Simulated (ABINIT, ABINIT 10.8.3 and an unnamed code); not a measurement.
## Li2HN (Imm2): Bethe-Salpeter spectra with ABINIT

Aim: the absorption spectrum of Li2HN (Imm2) with electron-hole interaction, and what each part of the kernel does.

Calculated with ABINIT 10.8.3 and the unnamed code; LDA and many-body steps on it, plane waves.

Most raw output is cut from this account.

**1. The starting structure**

It takes space group Imm2 (No. 44, orthorhombic). The conventional cell has a = 3.546 Å, b = 5.415 Å, c = 3.455 Å, α = 90.00°, β = 90.00°, γ = 90.00°. Nearest to Li lie 1 H at 1.82 Å and 3 N at 2.11 to 2.14 Å. H has 1 N at 1.03 Å and 2 Li at 1.82 Å nearest. Nearest to N lie 1 H at 1.03 Å and 6 Li at 2.11 to 2.14 Å. Farther neighbours and most contacts between anions are not listed.

The cell and positions are those that the Materials Project relaxed with its own functionals (PBE, PBE+U or r2SCAN), kept fixed.

**2. Empty states on the mesh, 4×4×4 mesh, 39 bands**

This step: ABINIT 10.8.3; DFT, LDA, plane waves, norm-conserving pseudopotentials.

The sums over transitions need many empty states on a uniform mesh; this step solves for them.

run.abi

```
acell 3*1.0 Angstrom
rprim 
  -1.773195000000 2.707375000000 1.727571000000
  1.773195000000 -2.707375000000 1.727571000000
  1.773195000000 2.707375000000 -1.727571000000
ntypat 3
znucl 3 1 7
natom 4
typat 1 1 2 3
xred 
  0.805913000000 0.522038000000 0.283875000000
  0.238163000000 0.522038000000 0.716125000000
  0.237489000000 0.237489000000 0.000000000000
  0.938435000000 0.938435000000 0.000000000000
pp_dirpath "pseudos"
pseudos "Li.upf, H.upf, N.upf"
ecut 36
ngkpt 4 4 4
nshiftk 1
shiftk 0 0 0
kptopt 1
chksymbreak 0
iscf -2
irdden 1
istwfk *1
nband 39
nbdbuf 4
tolwfr 1e-09
nstep 60
prtvol 0
indata_prefix "in"
outdata_prefix "out"
tmpdata_prefix "tmp"
```

Launch:

```sh
$ OMP_NUM_THREADS=1 mpirun -n 4 abinit run.abi > log
```

Hardware: 4 MPI ranks of Arm Neoverse V1, shared host.

This step gave:

* gap: 2.660 eV
* k of the valence top: 0, 0, 0
* k of the conduction bottom: 0.5, 0.5, 0.5
* least direct gap: 2.851 eV
* k points computed: 18
* lowest point of the top converged band, above the valence top: 44.44 eV

On this mesh the gap is 2.660 eV.

The density comes from a self-consistent run that is not shown.

**3. Screening, 4×4×4 mesh, 35 bands, screening to 119.7 eV**

The RPA dielectric matrix is built and inverted for each q.

This step: RPA screening on LDA, plane waves, norm-conserving pseudopotentials.

Edit run.abi of step 2 so:

```diff
@@ -22,10 +22,11 @@
 chksymbreak 0
-iscf -2
-irdden 1
 istwfk *1
-nband 39
-nbdbuf 4
-tolwfr 1e-09
-nstep 60
-prtvol 0
+occopt 1
+irdwfk 1
+optdriver 3
+nband 35
+ecuteps 4.4
+inclvkb 2
+awtr 1
+symchi 1
 indata_prefix "in"
```

Numbers from this step:

- ε∞ with local fields, on this mesh, along the program's q direction: 3.502
- the same without local fields: 3.914
- plasma frequency: 22.33 eV
- plane waves in the screening matrix: 105

Local fields lower ε∞ by 11 %. On a Γ-centred mesh this coarse the value itself is usually too large, while a short band sum pulls it down.

**4. Self-energy, 4×4×4 mesh, 35 bands, screening to 119.7 eV**

The self-energy is evaluated for the states that the input lists, and the levels follow from it, in one-shot runs by the linearised quasiparticle equation.

This step: G0W0 on LDA, plane waves, norm-conserving pseudopotentials.

Edit run.abi of step 3 so:

```diff
@@ -25,8 +25,17 @@
 irdwfk 1
-optdriver 3
+optdriver 4
 nband 35
+gwcalctyp 0
+ecutsigx 36
+symsigma 1
+nkptgw 2
+kptgw 
+  0.0000000000 0.0000000000 0.0000000000
+  0.5000000000 0.5000000000 0.5000000000
+bdgw 
+  5 8
+  5 8
 ecuteps 4.4
-inclvkb 2
-awtr 1
-symchi 1
+irdscr 1
+ppmodel 1
 indata_prefix "in"
```

Hardware: 4 MPI ranks.

Numbers from this step:

* G0W0 gap on the points computed: 4.372 eV
* starting gap on the mesh: 2.660 eV
* k of the valence top: 0, 0, 0
* k of the conduction bottom: 0.5, 0.5, 0.5
* least direct G0W0 gap on the computed points: 4.54 eV

The gap on the mesh goes from 2.66 eV to 4.37 eV, a correction of +1.71 eV.

The gap opens by 1.712 eV; the next steps shift the empty bands rigidly by 1.712 eV.

**5. Excitons**

Light makes an electron and a hole together. The Bethe-Salpeter equation adds their screened attraction and their exchange, in a window of bands around the gap.

This step: Bethe-Salpeter equation on LDA with a scissors shift, plane waves, norm-conserving pseudopotentials.

Edit run.abi of step 4 so:

```diff
@@ -25,17 +25,17 @@
 irdwfk 1
-optdriver 4
-nband 35
-gwcalctyp 0
-ecutsigx 36
-symsigma 1
-nkptgw 2
-kptgw 
-  0.0000000000 0.0000000000 0.0000000000
-  0.5000000000 0.5000000000 0.5000000000
-bdgw 
-  5 8
-  5 8
-ecuteps 4.4
+optdriver 99
+bs_calctype 1
+mbpt_sciss 1.712 eV
+bs_loband 4
+nband 9
+bs_exchange_term 1
+bs_coulomb_term 11
+bs_coupling 0
+bs_algorithm 1
+bs_freq_mesh 0 11 0.1 eV
+zcut 0.15 eV
+ecuteps 4
+ecutwfn 18
+inclvkb 2
 irdscr 1
-ppmodel 1
 indata_prefix "in"
```

Numbers from this step:

- direct gap of the transition levels: 4.563 eV
- transitions in the window: 576
- first strong exciton (over a fiftieth of the strongest listed): 3.653 eV
- lowest state: 3.653 eV
- binding of the lowest state below the direct gap: 0.9099 eV
- Coulomb term of one mesh cell: 0.9086 eV

The binding is 1.0 times the screened Coulomb term of one mesh cell (0.91 eV), so it is not shown settled.

The lowest state lies at 3.653 eV, 0.910 eV under the direct gap.

Lines within 3 meV are set at the lowest of them, and the highest group, which the list may cut short, is left out. Exciton lines, with heights relative to the strongest:

```
position (eV)  oscillator strength, relative
        3.653                             43
        3.679                             67
        4.741                             61
        4.958                            100
        4.973                             44
        5.026                            0.5
        5.059                             22
        5.066                             12
        5.112                             22
        5.147                             24
        5.163                            0.3
        5.170                            0.1
        5.180                            7.1
        5.289                            3.5
        5.346                             11
```

The ε₂ has structure finer than the step of the table below, so its rows give means over 0.5 eV, whole bins alone (the curve runs from 0 to 10.9 eV). Peaks (eV: height): BSE 3.70: 2.59, 5.00: 5.30, 6.50: 6.18, 7.00: 3.76, 8.10: 4.84, 9.00: 4.59, 10.60: 2.72; no electron-hole interaction 4.60: 1.40, 6.00: 4.00, 7.50: 5.57, 8.90: 5.37, 9.60: 4.47, 10.40: 5.21; Kohn-Sham, no shift 2.90: 1.36, 4.30: 3.97, 5.70: 5.60, 7.20: 5.48, 7.90: 4.50, 8.70: 5.19, 9.70: 3.09.

Mean over the three Cartesian directions of q; broadening 0.15 eV; transition window only. Limits: finite bands, cutoff and mesh; coarse k mesh; exciton not shown settled in the k mesh. Table of ε₂ by photon energy; means over each step:

```
photon energy (eV)      BSE  no electron-hole interaction  Kohn-Sham, no shift
               0.5  0.00957                       0.00491               0.0123
               1.0   0.0204                        0.0102               0.0269
               1.5   0.0343                        0.0162               0.0482
               2.0   0.0553                        0.0236               0.0927
               2.5   0.0953                        0.0336                0.361
               3.0    0.223                        0.0488                0.847
               3.5     1.40                        0.0775                0.429
               4.0    0.946                         0.175                 1.89
               4.5     1.40                         0.874                 3.08
               5.0     4.18                         0.439                 3.00
               5.5     2.73                         0.916                 4.26
               6.0     2.90                          3.06                 3.48
               6.5     4.95                          2.99                 2.66
               7.0     3.28                          3.45                 4.44
               7.5     3.13                          4.33                 3.28
               8.0     4.01                          2.65                 3.83
               8.5     3.15                          3.58                 4.58
               9.0     3.98                          4.17                 3.28
               9.5     2.65                          3.45                 2.55
              10.0     1.84                          4.02                 2.24
              10.5     2.39                          4.40                 1.58
```

**6. Triplet (no exchange term)**

Edit run.abi of step 5 so:

```diff
@@ -29,4 +29,4 @@
 bs_loband 4
-nband 9
-bs_exchange_term 1
+nband 8
+bs_exchange_term 0
 bs_coulomb_term 11
@@ -34,3 +34,3 @@
 bs_algorithm 1
-bs_freq_mesh 0 11 0.1 eV
+bs_freq_mesh 0 9 0.05 eV
 zcut 0.15 eV
```

The lowest triplet lies at 3.602 eV; without spin-orbit coupling triplets are dark, so no spectrum is read.

**7. Beyond Tamm-Dancoff**

Edit run.abi of step 6 so:

```diff
@@ -30,5 +30,5 @@
 nband 8
-bs_exchange_term 0
+bs_exchange_term 1
 bs_coulomb_term 11
-bs_coupling 0
+bs_coupling 1
 bs_algorithm 1
```

Numbers from this step:

```yaml
direct_gap_of_the_transition_levels: 4.563 eV
transitions_in_the_window: 384
lowest_state: 3.65 eV
binding_of_the_lowest_state_below_the_direct_gap: 0.9133 eV
coulomb_term_of_one_mesh_cell: 0.9086 eV
```

The binding is 1.0 times the screened Coulomb term of one mesh cell (0.91 eV), so it is not shown settled.

The lowest state lies at 3.650 eV, 0.913 eV under the direct gap.

**8. Dielectric constant by perturbation theory**

This step: unnamed code; DFT, LDA, linear response to an electric field, plane waves, PAW.

The response to a uniform field gives ε∞, a yardstick for the screening that GW builds on its mesh.

input.yaml

```yaml
crystal:
  lattice:
    - [-1.773195, 2.707375, 1.727571]
    - [1.773195, -2.707375, 1.727571]
    - [1.773195, 2.707375, -1.727571]
  atoms:
    - { symbol: Li, position: [0.805913, 0.522038, 0.283875] }
    - { symbol: Li, position: [0.238163, 0.522038, 0.716125] }
    - { symbol: H, position: [0.237489, 0.237489, 0.0] }
    - { symbol: "N", position: [0.938435, 0.938435, 0.0] }
kpoints:
  mp_grid: { grid: [8, 8, 8] }
hamiltonian:
  xc: lda
scf:
  occupations: { method: fixed }
dielectric: {}
```

Launch:

```sh
$ dft run input.yaml --threads 4 --pin off --max-ram 7372MiB --backend cpu --events-out ev --progress --plain --runs-dir out
```

It took 18 s on 4 threads; peak memory 0.58 GiB.

The field response gives a mean ε∞ of 3.67, which the model screening below takes as its input.

**9. Model screening**

This step: ABINIT 10.8.3; Bethe-Salpeter equation on LDA with a scissors shift, plane waves, norm-conserving pseudopotentials.

Edit run.abi of step 7 so:

```diff
@@ -29,8 +29,8 @@
 bs_loband 4
-nband 8
+nband 9
 bs_exchange_term 1
-bs_coulomb_term 11
-bs_coupling 1
-bs_algorithm 1
-bs_freq_mesh 0 9 0.05 eV
+bs_coulomb_term 21
+bs_coupling 0
+bs_algorithm 2
+bs_freq_mesh 0 11 0.1 eV
 zcut 0.15 eV
@@ -39,3 +39,6 @@
 inclvkb 2
-irdscr 1
+mdf_epsinf 3.66
+irdden 1
+bs_haydock_niter 300
+bs_haydock_tol -0.02 0
 indata_prefix "in"
```

Launch:

```sh
$ OMP_NUM_THREADS=1 mpirun -n 4 abinit run.abi > log
```

Hardware: 4 MPI ranks.

This step gave:

- direct gap of the transition levels: 4.563 eV
- transitions in the window: 576
- Coulomb term of one mesh cell: 0.8700 eV

**10. Empty states on the mesh, 6×6×6 mesh, 22 bands**

This step: DFT, LDA, plane waves, norm-conserving pseudopotentials.

run.abi

```
acell 3*1.0 Angstrom
rprim 
  -1.773195000000 2.707375000000 1.727571000000
  1.773195000000 -2.707375000000 1.727571000000
  1.773195000000 2.707375000000 -1.727571000000
ntypat 3
znucl 3 1 7
natom 4
typat 1 1 2 3
xred 
  0.805913000000 0.522038000000 0.283875000000
  0.238163000000 0.522038000000 0.716125000000
  0.237489000000 0.237489000000 0.000000000000
  0.938435000000 0.938435000000 0.000000000000
pp_dirpath "pseudos"
pseudos "Li.upf, H.upf, N.upf"
ecut 36
ngkpt 6 6 6
nshiftk 1
shiftk 0.11 0.21 0.31
kptopt 3
chksymbreak 0
iscf -2
irdden 1
istwfk *1
nband 22
nbdbuf 4
tolwfr 1e-09
nstep 60
prtvol 0
indata_prefix "in"
outdata_prefix "out"
tmpdata_prefix "tmp"
```

This step gave:

```yaml
gap: 3.042 eV
k_of_the_valence_top: 0.0183, 0.035, -0.115
k_of_the_conduction_bottom: -0.4817, -0.465, 0.385
least_direct_gap: 3.193 eV
k_points_computed: 216
lowest_point_of_the_top_converged_band_above_the_valence_top: 21.88 eV
```

On this mesh the gap is 3.042 eV.

**11. Denser, shifted k mesh (6×6×6)**

This step: Bethe-Salpeter equation on LDA with a scissors shift, plane waves, norm-conserving pseudopotentials.

Edit run.abi of step 10 so:

```diff
@@ -22,10 +22,23 @@
 chksymbreak 0
-iscf -2
+istwfk *1
+occopt 1
+irdwfk 1
+optdriver 99
+bs_calctype 1
+mbpt_sciss 1.712 eV
+bs_loband 4
+nband 9
+bs_exchange_term 1
+bs_coulomb_term 21
+bs_coupling 0
+bs_algorithm 2
+bs_freq_mesh 0 11 0.1 eV
+zcut 0.15 eV
+ecuteps 3
+ecutwfn 18
+inclvkb 2
+mdf_epsinf 3.66
 irdden 1
-istwfk *1
-nband 22
-nbdbuf 4
-tolwfr 1e-09
-nstep 60
-prtvol 0
+bs_haydock_niter 300
+bs_haydock_tol -0.02 0
 indata_prefix "in"
```

This step gave:

| Property | Result |
| --- | --- |
| direct gap of the transition levels | 4.905 eV |
| transitions in the window | 1944 |
| Coulomb term of one mesh cell | 0.5800 eV |

The ε₂ has structure finer than the step of the table below, so its rows give means over 0.5 eV, whole bins alone (the curve runs from 0 to 10.9 eV). Peaks (eV: height): BSE 4.20: 3.91, 5.40: 5.29, 6.90: 5.70, 8.30: 4.55, 9.00: 3.85; no electron-hole interaction 7.50: 3.69, 9.70: 4.78; Kohn-Sham, no shift 5.80: 3.69, 8.00: 4.79, 8.60: 4.61.

Mean over the three Cartesian directions of q; broadening 0.15 eV; transition window only. Limits: finite bands, cutoff and mesh; exciton not shown settled in the k mesh. Table of ε₂ by photon energy; means over each step:

```
photon energy (eV)      BSE  no electron-hole interaction  Kohn-Sham, no shift
               0.5  0.00928                       0.00431              0.00996
               1.0   0.0196                       0.00887               0.0213
               1.5   0.0325                        0.0140               0.0359
               2.0   0.0503                        0.0202               0.0586
               2.5   0.0791                        0.0280                0.107
               3.0    0.136                        0.0389                0.372
               3.5    0.316                        0.0557                0.834
               4.0     1.94                        0.0874                 1.15
               4.5     2.40                         0.199                 2.98
               5.0     3.20                         0.711                 3.42
               5.5     4.48                         0.887                 3.34
               6.0     2.93                          2.21                 3.33
               6.5     3.15                          3.39                 2.75
               7.0     4.68                          3.30                 2.83
               7.5     3.26                          3.49                 4.00
               8.0     3.33                          2.89                 4.49
               8.5     3.80                          2.76                 4.32
               9.0     3.50                          3.52                 3.93
               9.5     2.91                          4.30                 3.05
              10.0     1.80                          4.37                 2.03
              10.5     1.43                          4.22                 1.55
```

**12. Empty states on the mesh, 8×8×8 mesh, 22 bands**

This step: DFT, LDA, plane waves, norm-conserving pseudopotentials.

Edit run.abi of step 11 so:

```diff
@@ -17,3 +17,3 @@
 ecut 36
-ngkpt 6 6 6
+ngkpt 8 8 8
 nshiftk 1
@@ -22,23 +22,10 @@
 chksymbreak 0
+iscf -2
+irdden 1
 istwfk *1
-occopt 1
-irdwfk 1
-optdriver 99
-bs_calctype 1
-mbpt_sciss 1.712 eV
-bs_loband 4
-nband 9
-bs_exchange_term 1
-bs_coulomb_term 21
-bs_coupling 0
-bs_algorithm 2
-bs_freq_mesh 0 11 0.1 eV
-zcut 0.15 eV
-ecuteps 3
-ecutwfn 18
-inclvkb 2
-mdf_epsinf 3.66
-irdden 1
-bs_haydock_niter 300
-bs_haydock_tol -0.02 0
+nband 22
+nbdbuf 4
+tolwfr 1e-09
+nstep 60
+prtvol 0
 indata_prefix "in"
```

Hardware: 4 MPI ranks.

This step gave:

```yaml
gap: 2.886 eV
k_of_the_valence_top: 0.0138, 0.0263, -0.0862
k_of_the_conduction_bottom: -0.4862, -0.4737, 0.4138
least_direct_gap: 3.058 eV
k_points_computed: 512
lowest_point_of_the_top_converged_band_above_the_valence_top: 21.73 eV
```

On this mesh the gap is 2.886 eV.

(Part 1 of 2 ends here.)

[Paths, hosts, dates, memory and timing lines, banners, echoed tables and standing remarks are left out of the program output.]

[Logs are printed without paths, hosts, clocks, repeated set-up lines and the standing remarks that a program may print on its own settings, such as how far it seeks lower states.]

[Runs of the session that timed out or met a known fault of the program may be left out.]

[Hosts, paths, dates, database ids (printed as entryN), source tags and the programs' standing remarks are cut or masked in the printed files.]

[G0W0 gaps are taken among the corrected bands and points alone; a level outside them can change the order at an edge.]

[Where the unnamed code stands beside ABINIT at settings called matched, ABINIT's density can come from a denser mesh and the files from another edition; pairs whose starting gaps differed by over 0.03 eV were left out, so agreement reads better than it is.]
